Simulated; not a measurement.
## PtS2 (P-3m1): pressure against volume, fitted and tested on a withheld row

System: PtS2 (P-3m1), 2 S and 1 Pt in the cell. From the study “Phonons of PtS2 (P-3m1) against volume”.

Method: DFT PBE+D3(BJ), scalar-relativistic, plane waves, PAW; PAW set soft_1. Settings shared by all rows: cutoff 420 eV. Spin-orbit coupling is left out, which can matter for the heavy elements here. Only the zone centre was solved, so an instability at another wavevector cannot show here.

Each row is one cell with its response, relaxed at fixed volume as far as symmetry leaves anything free; energies are extrapolated to zero smearing, and E0 is that at rest; shape and atoms are relaxed in each cell where symmetry leaves them free.

The table, with one value held back:

```
volume (Å³/atom)  pressure (GPa)
          15.557           7.820
          15.902           5.461
          16.248           3.595
          16.594           2.076
          16.939           0.871
          17.112               ?
          17.285           0.001
          17.631          -0.688
          17.977          -1.196
          18.322          -1.551
```

**Question.** Choose a law, fit it, and give the withheld pressure (volume = 17.112 Å³/atom).

**Law.** The bulk modulus is B = −dP/d ln V, and it changes with volume, so the pressure is fitted as a parabola in u = ln(V/17.112). In symbols, P = c0 + c1 u + c2 u², with pressure in GPa.

**Fit.** Least squares on 9 rows gives c0 = 0.36917, c1 = -47.7426 and c2 = 308.732.

```
volume (Å³/atom)          u  computed      fit  computed − fit
          15.557  -0.095269     7.820   7.7197          0.1003
          15.902  -0.073335     5.461   5.5307         -0.0697
          16.248   -0.05181     3.595   3.6714         -0.0764
          16.594  -0.030739     2.076   2.1284         -0.0524
          16.939  -0.010161     0.871   0.8862         -0.0152
          17.285   0.010059     0.001  -0.0798          0.0808
          17.631   0.029879    -0.688  -0.7817          0.0937
          17.977   0.049313    -1.196  -1.2344          0.0384
          18.322   0.068323    -1.551  -1.4516         -0.0994
```

At V = 17.112, where u = 0, the slope gives B = −dP/d ln V = 47.7 GPa. The fit crosses zero pressure at u = 0.00816, V = 17.25 Å³/atom.

**Prediction.** At volume = 17.112 Å³/atom, u = 0, so the law predicts 0.3692 GPa. The computed value is 0.372 GPa, 0.0028 above the prediction. The row lies between fitted rows, so this is an interpolation. The miss is smaller than the rms residual of the fit, 0.0749.

Wall times in the study that this comes from, which may hold more runs than are used here (PBE+D3(BJ), PtS2, 3 atoms, cutoff 420 eV), all on 4 threads of AMD EPYC 7B13 (Zen 3), shared host:

| run | k-mesh | runs | wall time |
| --- | --- | --- | --- |
| cell relaxation | 6×6×4 | 1 | 2.7 s |
| cell relaxation | 12×12×8 | 11 | 3.8 to 13 s each |
| DFPT phonons | 12×12×8 | 10 | 24 to 29 s each |

[Logs are printed without paths, hosts, clocks, repeated set-up lines and the standing remarks that a program may print on its own settings, such as how far it seeks lower states.]

[Hosts, paths, dates, database ids (printed as entryN), source tags and the programs' standing remarks are cut or masked in the printed files.]
